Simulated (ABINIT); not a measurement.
# CsSnBr3 (Pm-3m): G0W0 with ABINIT, start to end, part 2 of 3

Aim: the G0W0 gap of CsSnBr3 (Pm-3m) on PBE, step by step.

ABINIT 10.8.3; PBE and many-body steps on it, plane waves. Known limits of the many-body steps: not at the basis limit; screening runs away on this mesh; no spin-orbit coupling; coarse k mesh.

So far. Step 2 (Ground state): The gap is direct, at (0.500, 0.500, 0.500).

## 3. Bands along the symmetry lines

Level of this step: DFT, PBE, plane waves, norm-conserving pseudopotentials (ABINIT).

Levels along a band path, at the cheap level, show where the edges lie and whether the meshes to come will hold them.

Input file run.abi:

```
acell 3*1.0 Angstrom
rprim 
  5.784800000000 0.000000000000 0.000000000000
  0.000000000000 5.784800000000 0.000000000000
  0.000000000000 0.000000000000 5.784800000000
ntypat 3
znucl 55 50 35
natom 5
typat 1 2 3 3 3
xred 
  0.000000000000 0.000000000000 0.000000000000
  0.500000000000 0.500000000000 0.500000000000
  0.500000000000 0.000000000000 0.500000000000
  0.500000000000 0.500000000000 0.000000000000
  0.000000000000 0.500000000000 0.500000000000
pp_dirpath "pseudos"
pseudos "Cs.upf, Sn.upf, Br.upf"
ecut 38
iscf -2
irdden 1
kptopt 0
nkpt 50
kpt 
  0.00000000 0.00000000 0.00000000
  0.00000000 0.06250000 0.00000000
  0.00000000 0.12500000 0.00000000
  0.00000000 0.18750000 0.00000000
  0.00000000 0.25000000 0.00000000
  0.00000000 0.31250000 0.00000000
  0.00000000 0.37500000 0.00000000
  0.00000000 0.43750000 0.00000000
  0.00000000 0.50000000 0.00000000
  0.06250000 0.50000000 0.00000000
  0.12500000 0.50000000 0.00000000
  0.18750000 0.50000000 0.00000000
  0.25000000 0.50000000 0.00000000
  0.31250000 0.50000000 0.00000000
  0.37500000 0.50000000 0.00000000
  0.43750000 0.50000000 0.00000000
  0.50000000 0.50000000 0.00000000
  0.43750000 0.43750000 0.00000000
  0.37500000 0.37500000 0.00000000
  0.31250000 0.31250000 0.00000000
  0.25000000 0.25000000 0.00000000
  0.18750000 0.18750000 0.00000000
  0.12500000 0.12500000 0.00000000
  0.06250000 0.06250000 0.00000000
  0.00000000 0.00000000 0.00000000
  0.06250000 0.06250000 0.06250000
  0.12500000 0.12500000 0.12500000
  0.18750000 0.18750000 0.18750000
  0.25000000 0.25000000 0.25000000
  0.31250000 0.31250000 0.31250000
  0.37500000 0.37500000 0.37500000
  0.43750000 0.43750000 0.43750000
  0.50000000 0.50000000 0.50000000
  0.43750000 0.50000000 0.43750000
  0.37500000 0.50000000 0.37500000
  0.31250000 0.50000000 0.31250000
  0.25000000 0.50000000 0.25000000
  0.18750000 0.50000000 0.18750000
  0.12500000 0.50000000 0.12500000
  0.06250000 0.50000000 0.06250000
  0.00000000 0.50000000 0.00000000
  0.50000000 0.50000000 0.50000000
  0.50000000 0.50000000 0.43750000
  0.50000000 0.50000000 0.37500000
  0.50000000 0.50000000 0.31250000
  0.50000000 0.50000000 0.25000000
  0.50000000 0.50000000 0.18750000
  0.50000000 0.50000000 0.12500000
  0.50000000 0.50000000 0.06250000
  0.50000000 0.50000000 0.00000000
istwfk *1
nband 48
nbdbuf 2
tolwfr 1e-08
nstep 40
prtwf 0
prtvol 0
indata_prefix "in"
outdata_prefix "out"
tmpdata_prefix "tmp"
```

On the command line:

```bash
OMP_NUM_THREADS=1 mpirun -n 4 abinit run.abi > log
```

Numbers of over 12 decimals in the logs are rounded to 6 here.

The log of the run:

```text
.Version 10.8.3 of ABINIT. v10.8.2 released Aug 2026.

 Symmetries : space group Pm -3 m (#221); Bravais cP (primitive cubic)
[... echo of the input left out ...]
== DATASET  1 ==================================================================
-   mpi_nproc: 4, omp_nthreads: 1 (-1 if OMP is not activated)

--- !DatasetInfo
iteration_state: {dtset: 1, }
dimensions: {natom: 5, nkpt: 50, mband: 48, nsppol: 1, nspinor: 1, nspden: 1, mpw: 14771, }
cutoff_energies: {ecut:  38.0, pawecutdg:  -1.0, }
electrons: {nelect:   8.20000000E+01, charge:   0.00000000E+00, occopt:   1.00000000E+00, tsmear:   1.00000000E-02, }

 Real(R)+Recip(G) space primitive vectors, cartesian coordinates (Bohr,Bohr^-1):
 R(1)= 10.9316877  0.0000000  0.0000000  G(1)=  0.0914772  0.0000000  0.0000000
 R(2)=  0.0000000 10.9316877  0.0000000  G(2)=  0.0000000  0.0914772  0.0000000
 R(3)=  0.0000000  0.0000000 10.9316877  G(3)=  0.0000000  0.0000000  0.0914772
 Unit cell volume ucvol=  1.3063563E+03 bohr^3
 Angles (23,13,12)=  9.00000000E+01  9.00000000E+01  9.00000000E+01 degrees

 getcut: wavevector=  0.0000  0.0000  0.0000  ngfft=  64  64  64
         ecut(hartree)=     38.000   => boxcut(ratio)=   2.10977

--- Pseudopotential description ------------------------------------------------
- Cs Generated using ONCVPSP code by D. R. Hamann
- 55.00000   9.00000  171031                  znucl, zion, pspdat
12 -101130 3 -1 2414                          pspcod,pspxc,lmax,lloc,mmax
     nproj     2     2     2     2
  pspatm : epsatm=   22.81663564
         --- l  ekb(1:nproj) -->
             0    6.176104    0.756334
             1    6.263084    0.786397
             2    3.737592    0.906929
[...]
pspatm: atomic psp has been read  and splines computed

- Sn Generated using ONCVPSP code by D. R. Hamann
- 50.00000  22.00000  171031                  znucl, zion, pspdat
12 -101130 2 -1 1628                          pspcod,pspxc,lmax,lloc,mmax
     nproj     2     2     2     0
  pspatm : epsatm=   27.31087254
         --- l  ekb(1:nproj) -->
[...]
pspatm: atomic psp has been read  and splines computed

- Br Generated using ONCVPSP code by D. R. Hamann
- 35.00000  17.00000  171031                  znucl, zion, pspdat
12 -101130 2 -1 1098                          pspcod,pspxc,lmax,lloc,mmax
     nproj     2     2     2     0
  pspatm : epsatm=   32.00824270
         --- l  ekb(1:nproj) -->
[...]
pspatm: atomic psp has been read  and splines computed

--------------------------------------------------------------------------------

================================================================================
 prteigrs : about to open file out_EIG
 Non-SCF case, kpt    1 (  0.00000  0.00000  0.00000), residuals and eigenvalues=
  8.67E-09  2.90E-09  4.17E-09  6.94E-09  7.44E-09  4.13E-09  6.08E-09  3.77E-09
[...]
Non-SCF case, kpt   49 (  0.50000  0.50000  0.06250), residuals and eigenvalues=
[...]
Non-SCF case, kpt   50 (  0.50000  0.50000  0.00000), residuals and eigenvalues=
[...]
-6.7367E-03 -5.9132E-03 -5.9132E-03  2.2802E-02  8.4663E-02  1.5585E-01
  1.5585E-01  2.6501E-01  2.7841E-01  2.9442E-01  3.0070E-01  3.1294E-01

--- !ResultsGS
iteration_state: {dtset: 1, }
comment   : Summary of ground state results
lattice_vectors:
- [ 10.9316877,   0.0000000,   0.0000000, ]
- [  0.0000000,  10.9316877,   0.0000000, ]
- [  0.0000000,   0.0000000,  10.9316877, ]
lattice_lengths: [  10.93169,   10.93169,   10.93169, ]
lattice_angles: [ 90.000,  90.000,  90.000, ] # degrees, (23, 13, 12)
lattice_volume:   1.3063563E+03
convergence: {deltae:  0.000E+00, res2:  0.000E+00, residm:  9.998E-09, diffor:  0.000E+00, }
etotal    :  -6.51292342E+02
entropy   :   0.00000000E+00
fermie    :   1.22544441E-01
cartesian_stress_tensor: null
pressure_GPa: null
xred      :
- [  0.0000E+00,   0.0000E+00,   0.0000E+00, Cs]
- [  5.0000E-01,   5.0000E-01,   5.0000E-01, Sn]
- [  5.0000E-01,   0.0000E+00,   5.0000E-01, Br]
- [  5.0000E-01,   5.0000E-01,   0.0000E+00, Br]
- [  0.0000E+00,   5.0000E-01,   5.0000E-01, Br]
cartesian_forces: null
force_length_stats: {min: null, max: null, mean: null, }

 Integrated electronic density in atomic spheres:
 ------------------------------------------------
 Atom  Sphere_radius  Integrated_density
[...]
================================================================================

 ----iterations are completed or convergence reached----

 Mean square residual over all n,k,spin=   60.681E-10; max=  99.984E-10
 reduced coordinates (array xred) for    5 atoms
[...]
0.500000000000      0.500000000000      0.000000000000
       0.000000000000      0.500000000000      0.500000000000

 cartesian coordinates (angstrom) at end:
    1      0.000000     0.000000     0.000000
    2      2.892400     2.892400     2.892400
    3      2.892400     0.000000     2.892400
    4      2.892400     2.892400     0.000000
    5      0.000000     2.892400     2.892400
 length scales=  1.889726125908  1.889726125908  1.889726125908 bohr
              =  1.000000000000  1.000000000000  1.000000000000 angstroms
 prteigrs : about to open file out_EIG
 Eigenvalues (hartree) for nkpt=  50  k points:
 kpt#   1, nband= 48, wtk=  1.00000, kpt=  0.0000  0.0000  0.0000 (reduced coord)
[...]
kpt#   2, nband= 48, wtk=  1.00000, kpt=  0.0000  0.0625  0.0000 (reduced coord)
[...]
kpt#   3, nband= 48, wtk=  1.00000, kpt=  0.0000  0.1250  0.0000 (reduced coord)
[...]
kpt#  49, nband= 48, wtk=  1.00000, kpt=  0.5000  0.5000  0.0625 (reduced coord)
[...]
kpt#  50, nband= 48, wtk=  1.00000, kpt=  0.5000  0.5000  0.0000 (reduced coord)
[...]
-0.07106   -0.03314   -0.00737   -0.00737   -0.00674   -0.00591   -0.00591    0.02280
   0.08466    0.15585    0.15585    0.26501    0.27841    0.29442    0.30070    0.31294

== END DATASET(S) ==============================================================
================================================================================

 -outvars: echo values of variables after computation  --------
            nband          48
             nkpt          50
          spgroup         221
 [... the other variables as echoed above ...]

 Calculation completed.
```

The job ended after 4.5 min (4 MPI ranks of Arm Neoverse V1, shared host; peak memory 0.9 GiB; 18 min of CPU time).

This step gave:

- gap: 0.3529 eV
- k of the valence top: 0.5, 0.5, 0.5
- k of the conduction bottom: 0.5, 0.5, 0.5
- least direct gap: 0.3529 eV

The gap is 0.353 eV, as in the run before at this level.

Electronic bands along the path, in eV, zero at the top of the highest filled band:

```csv
point,band 38,band 39,band 40,band 41,band 42,band 43,band 44,band 45
Γ,-3.22,-3.08,-3.08,-3.08,2.09,3.08,3.08,3.73
halfway,-3.30,-3.15,-3.15,-2.95,2.69,3.17,3.48,3.55
X,-3.37,-3.21,-3.21,-2.11,1.39,3.55,4.16,4.18
halfway,-3.35,-3.26,-2.95,-1.82,1.15,2.75,4.02,4.02
M,-3.50,-3.50,-2.71,-1.03,0.91,0.91,3.88,4.24
halfway,-3.26,-3.22,-2.97,-2.73,2.80,2.90,3.30,3.83
Γ,-3.22,-3.08,-3.08,-3.08,2.09,3.08,3.08,3.73
halfway,-3.00,-3.00,-2.98,-2.58,2.53,2.53,2.80,3.59
R,-2.70,-2.70,-2.70,0.00,0.35,0.35,0.35,3.57
halfway,-3.07,-3.01,-2.89,-1.63,0.90,2.34,2.63,3.90
X,-3.37,-3.21,-3.21,-2.11,1.39,3.55,4.16,4.18
jump to R,-2.70,-2.70,-2.70,0.00,0.35,0.35,0.35,3.57
halfway,-3.00,-3.00,-2.71,-0.85,0.64,0.64,2.32,4.03
M,-3.50,-3.50,-2.71,-1.03,0.91,0.91,3.88,4.24
```

## 4. Empty states on the mesh, 2×2×2 mesh, 205 bands

The sums over transitions need many empty states on a uniform mesh; this step solves for them.

Input file run.abi:

```
acell 3*1.0 Angstrom
rprim 
  5.784800000000 0.000000000000 0.000000000000
  0.000000000000 5.784800000000 0.000000000000
  0.000000000000 0.000000000000 5.784800000000
ntypat 3
znucl 55 50 35
natom 5
typat 1 2 3 3 3
xred 
  0.000000000000 0.000000000000 0.000000000000
  0.500000000000 0.500000000000 0.500000000000
  0.500000000000 0.000000000000 0.500000000000
  0.500000000000 0.500000000000 0.000000000000
  0.000000000000 0.500000000000 0.500000000000
pp_dirpath "pseudos"
pseudos "Cs.upf, Sn.upf, Br.upf"
ecut 38
ngkpt 2 2 2
nshiftk 1
shiftk 0 0 0
kptopt 1
chksymbreak 0
iscf -2
irdden 1
istwfk *1
nband 205
nbdbuf 18
tolwfr 1e-09
nstep 60
prtvol 0
indata_prefix "in"
outdata_prefix "out"
tmpdata_prefix "tmp"
```

The log of the run:

```text
.Version 10.8.3 of ABINIT. v10.8.2 released Aug 2026.

 Symmetries : space group Pm -3 m (#221); Bravais cP (primitive cubic)
[... echo of the input left out ...]
== DATASET  1 ==================================================================
-   mpi_nproc: 4, omp_nthreads: 1 (-1 if OMP is not activated)

--- !DatasetInfo
iteration_state: {dtset: 1, }
dimensions: {natom: 5, nkpt: 4, mband: 205, nsppol: 1, nspinor: 1, nspden: 1, mpw: 14771, }
cutoff_energies: {ecut:  38.0, pawecutdg:  -1.0, }
electrons: {nelect:   8.20000000E+01, charge:   0.00000000E+00, occopt:   1.00000000E+00, tsmear:   1.00000000E-02, }

 Real(R)+Recip(G) space primitive vectors, cartesian coordinates (Bohr,Bohr^-1):
 R(1)= 10.9316877  0.0000000  0.0000000  G(1)=  0.0914772  0.0000000  0.0000000
 R(2)=  0.0000000 10.9316877  0.0000000  G(2)=  0.0000000  0.0914772  0.0000000
 R(3)=  0.0000000  0.0000000 10.9316877  G(3)=  0.0000000  0.0000000  0.0914772
 Unit cell volume ucvol=  1.3063563E+03 bohr^3
 Angles (23,13,12)=  9.00000000E+01  9.00000000E+01  9.00000000E+01 degrees

 getcut: wavevector=  0.0000  0.0000  0.0000  ngfft=  64  64  64
         ecut(hartree)=     38.000   => boxcut(ratio)=   2.10977

--- Pseudopotential description ------------------------------------------------
- Cs Generated using ONCVPSP code by D. R. Hamann
- 55.00000   9.00000  171031                  znucl, zion, pspdat
12 -101130 3 -1 2414                          pspcod,pspxc,lmax,lloc,mmax
     nproj     2     2     2     2
  pspatm : epsatm=   22.81663564
         --- l  ekb(1:nproj) -->
             0    6.176104    0.756334
             1    6.263084    0.786397
             2    3.737592    0.906929
[...]
pspatm: atomic psp has been read  and splines computed

- Sn Generated using ONCVPSP code by D. R. Hamann
- 50.00000  22.00000  171031                  znucl, zion, pspdat
12 -101130 2 -1 1628                          pspcod,pspxc,lmax,lloc,mmax
     nproj     2     2     2     0
  pspatm : epsatm=   27.31087254
         --- l  ekb(1:nproj) -->
[...]
pspatm: atomic psp has been read  and splines computed

- Br Generated using ONCVPSP code by D. R. Hamann
- 35.00000  17.00000  171031                  znucl, zion, pspdat
12 -101130 2 -1 1098                          pspcod,pspxc,lmax,lloc,mmax
     nproj     2     2     2     0
  pspatm : epsatm=   32.00824270
         --- l  ekb(1:nproj) -->
[...]
pspatm: atomic psp has been read  and splines computed

--------------------------------------------------------------------------------

================================================================================
 prteigrs : about to open file out_EIG
 Non-SCF case, kpt    1 (  0.00000  0.00000  0.00000), residuals and eigenvalues=
  5.43E-10  2.43E-10  2.37E-10  7.46E-10  3.93E-10  4.02E-10  4.06E-10  4.69E-10
  4.18E-10  4.85E-10  2.50E-10  3.39E-10  3.77E-10  3.24E-10  4.38E-10  3.48E-10
  3.62E-10  4.98E-10  4.50E-10  4.88E-10  1.41E-10  6.65E-10  3.72E-10  6.22E-10
[...]
1.20E-04  1.31E-04  2.78E-04  5.54E-04  3.92E-04
 -4.6705E+00 -3.0451E+00 -3.0451E+00 -3.0451E+00 -2.1398E+00 -2.1398E+00
 -2.1398E+00 -2.1382E+00 -2.1382E+00 -2.1382E+00 -2.1382E+00 -2.1382E+00
 -2.1382E+00 -2.1338E+00 -2.1338E+00 -2.1338E+00 -2.1338E+00 -2.1338E+00
[...]
1.6543E+00  1.6897E+00  1.6897E+00  1.6897E+00  1.7477E+00  1.7477E+00
  1.7477E+00  1.7665E+00  1.7906E+00  1.7909E+00  1.7942E+00  1.7993E+00
  1.8035E+00
 prteigrs : prtvol=0 or 1, do not print more k-points.

--- !ResultsGS
iteration_state: {dtset: 1, }
comment   : Summary of ground state results
lattice_vectors:
- [ 10.9316877,   0.0000000,   0.0000000, ]
- [  0.0000000,  10.9316877,   0.0000000, ]
- [  0.0000000,   0.0000000,  10.9316877, ]
lattice_lengths: [  10.93169,   10.93169,   10.93169, ]
lattice_angles: [ 90.000,  90.000,  90.000, ] # degrees, (23, 13, 12)
lattice_volume:   1.3063563E+03
convergence: {deltae:  0.000E+00, res2:  0.000E+00, residm:  9.916E-10, diffor:  0.000E+00, }
etotal    :  -6.51292342E+02
entropy   :   0.00000000E+00
fermie    :   1.22544441E-01
cartesian_stress_tensor: null
pressure_GPa: null
xred      :
- [  0.0000E+00,   0.0000E+00,   0.0000E+00, Cs]
- [  5.0000E-01,   5.0000E-01,   5.0000E-01, Sn]
- [  5.0000E-01,   0.0000E+00,   5.0000E-01, Br]
- [  5.0000E-01,   5.0000E-01,   0.0000E+00, Br]
- [  0.0000E+00,   5.0000E-01,   5.0000E-01, Br]
cartesian_forces: null
force_length_stats: {min: null, max: null, mean: null, }

 Integrated electronic density in atomic spheres:
 ------------------------------------------------
 Atom  Sphere_radius  Integrated_density
[...]
================================================================================

 ----iterations are completed or convergence reached----

 Mean square residual over all n,k,spin=   49.739E-11; max=  99.165E-11
 reduced coordinates (array xred) for    5 atoms
[...]
0.500000000000      0.500000000000      0.000000000000
       0.000000000000      0.500000000000      0.500000000000

 cartesian coordinates (angstrom) at end:
    1      0.000000     0.000000     0.000000
    2      2.892400     2.892400     2.892400
    3      2.892400     0.000000     2.892400
    4      2.892400     2.892400     0.000000
    5      0.000000     2.892400     2.892400
 length scales=  1.889726125908  1.889726125908  1.889726125908 bohr
              =  1.000000000000  1.000000000000  1.000000000000 angstroms
 prteigrs : about to open file out_EIG
 Eigenvalues (hartree) for nkpt=   4  k points:
 kpt#   1, nband=205, wtk=  0.12500, kpt=  0.0000  0.0000  0.0000 (reduced coord)
[...]
1.63557    1.63557    1.63962    1.63962    1.63962    1.64154    1.65428    1.65428
   1.65428    1.68972    1.68972    1.68972    1.74769    1.74769    1.74770    1.76645
   1.79065    1.79090    1.79418    1.79931    1.80350
 prteigrs : prtvol=0 or 1, do not print more k-points.

== END DATASET(S) ==============================================================
================================================================================

 -outvars: echo values of variables after computation  --------
            nband         205
             nkpt           4
          spgroup         221
 [... the other variables as echoed above ...]

 Calculation completed.
```

Run time: 2.7 min. Hardware: 4 MPI ranks; peak memory 0.57 GiB.

Numbers from this step:

| Quantity | Value |
| --- | --- |
| gap | 0.3529 eV |
| k of the valence top | 0.5, 0.5, 0.5 |
| k of the conduction bottom | 0.5, 0.5, 0.5 |
| least direct gap | 0.3529 eV |
| k points computed | 4 |
| lowest point of the top converged band, above the valence top | 41.28 eV |

On this mesh the gap is 0.353 eV.

## 5. Screening, 2×2×2 mesh, 187 bands, screening to 108.8 eV

The RPA dielectric matrix is built and inverted for each q.

This step: RPA screening on PBE, plane waves, norm-conserving pseudopotentials.

run.abi, as its differences from that of step 4:

```diff
@@ -23,10 +23,11 @@
 chksymbreak 0
-iscf -2
-irdden 1
 istwfk *1
-nband 205
-nbdbuf 18
-tolwfr 1e-09
-nstep 60
-prtvol 0
+occopt 1
+irdwfk 1
+optdriver 3
+nband 187
+ecuteps 4
+inclvkb 2
+awtr 1
+symchi 1
 indata_prefix "in"
```

The log of the run:

```text
.Version 10.8.3 of ABINIT. v10.8.2 released Aug 2026.

 Symmetries : space group Pm -3 m (#221); Bravais cP (primitive cubic)
[... echo of the input left out ...]
== DATASET  1 ==================================================================
-   mpi_nproc: 4, omp_nthreads: 1 (-1 if OMP is not activated)

--- !DatasetInfo
iteration_state: {dtset: 1, }
dimensions: {natom: 5, nkpt: 4, mband: 187, nsppol: 1, nspinor: 1, nspden: 1, mpw: 14771, }
cutoff_energies: {ecut:  38.0, pawecutdg:  -1.0, }
electrons: {nelect:   8.20000000E+01, charge:   0.00000000E+00, occopt:   1.00000000E+00, tsmear:   1.00000000E-02, }

 SCREENING: Calculation of the susceptibility and dielectric matrices

 Based on a program developped by R.W. Godby, V. Olevano, G. Onida, and L. Reining.
 Incorporated in ABINIT by V. Olevano, G.-M. Rignanese, and M. Torrent.
.Using double precision arithmetic ; gwpc =  8

[... cell and pseudopotentials left out ...]
--------------------------------------------------------------------------------

 ==== K-mesh for the wavefunctions ====
 Number of points in the irreducible wedge :     4
[... list of points left out ...]
 Together with 48 symmetry operations and time-reversal symmetry
 yields     8 points in the full Brillouin Zone.

 ==== Q-mesh for the screening function ====
 Number of points in the irreducible wedge :     4
[... list of points left out ...]
 Together with 48 symmetry operations and time-reversal symmetry
 yields     8 points in the full Brillouin Zone.

 setmesh: FFT mesh size selected  =    45x   45x   45
          total number of points  =        91125

 vcoul_init : cutoff-mode = AUXILIARY_FUNCTION
 q-points for optical limit:   1
     1)      0.000010    0.000020    0.000030

- screening: taking advantage of time-reversal symmetry
- Maximum band index for partially occupied states nbvw = 41
- Remaining bands to be divided among processors   nbcw = 146
- Number of bands treated by each node ~36

 Number of electrons calculated from density =   82.0000; Expected =   82.0000
 average of density, n =  0.062770
 r_s =    1.5609
 omega_plasma =   24.1675 [eV]

 calculating chi0 at frequencies [eV] :
  1    0.000000E+00    0.000000E+00
  2    0.000000E+00    2.416750E+01

--------------------------------------------------------------------------------
  q-point number  1        q = ( 0.000000, 0.000000, 0.000000) [r.l.u.]
--------------------------------------------------------------------------------
[... chi0 elements left out ...]
 For q-point:  0.000010 0.000020 0.000030
  dielectric constant = 294.3112
  dielectric constant without local fields = 396.2952

  Average fulfillment of the sum rule on Im[epsilon] for q-point    1 :     44.89  [%]
[... wings left out ...]
  q-point number  2        q = ( 0.500000, 0.000000, 0.000000) [r.l.u.]
--------------------------------------------------------------------------------
[... chi0 elements left out ...]
  Average fulfillment of the sum rule on Im[epsilon] for q-point    2 :     49.07  [%]

 [... 2 further q-points ...]
```

Run time: 2.2 min. Hardware: 4 MPI ranks; peak memory 3 GiB; 8.8 min of CPU time.

This step gave:

```yaml
eps_infinity_with_local_fields_on_this_mesh_along_the_program_s_q_direction: 294.3
the_same_without_local_fields: 396.3
plasma_frequency: 24.17 eV
plane_waves_in_the_screening_matrix: 485
```

Local fields lower ε∞ by 26 %. The value itself is an artefact of the mesh, where one narrow direct gap carries too much weight.

(Part 2 of 3 ends here.)

[Paths, hosts, dates, memory and timing lines, banners, echoed tables and standing remarks are left out of the program output.]

[Logs are printed without paths, hosts, clocks, repeated set-up lines and the standing remarks that a program may print on its own settings, such as how far it seeks lower states.]

[Runs of the session that timed out or met a known fault of the program may be left out.]

[Hosts, paths, dates, database ids (printed as entryN), source tags and the programs' standing remarks are cut or masked in the printed files.]

[G0W0 gaps are taken among the corrected bands and points alone; a level outside them can change the order at an edge.]

[Where the unnamed code stands beside ABINIT at settings called matched, ABINIT's density can come from a denser mesh and the files from another edition; pairs whose starting gaps differed by over 0.03 eV were left out, so agreement reads better than it is.]
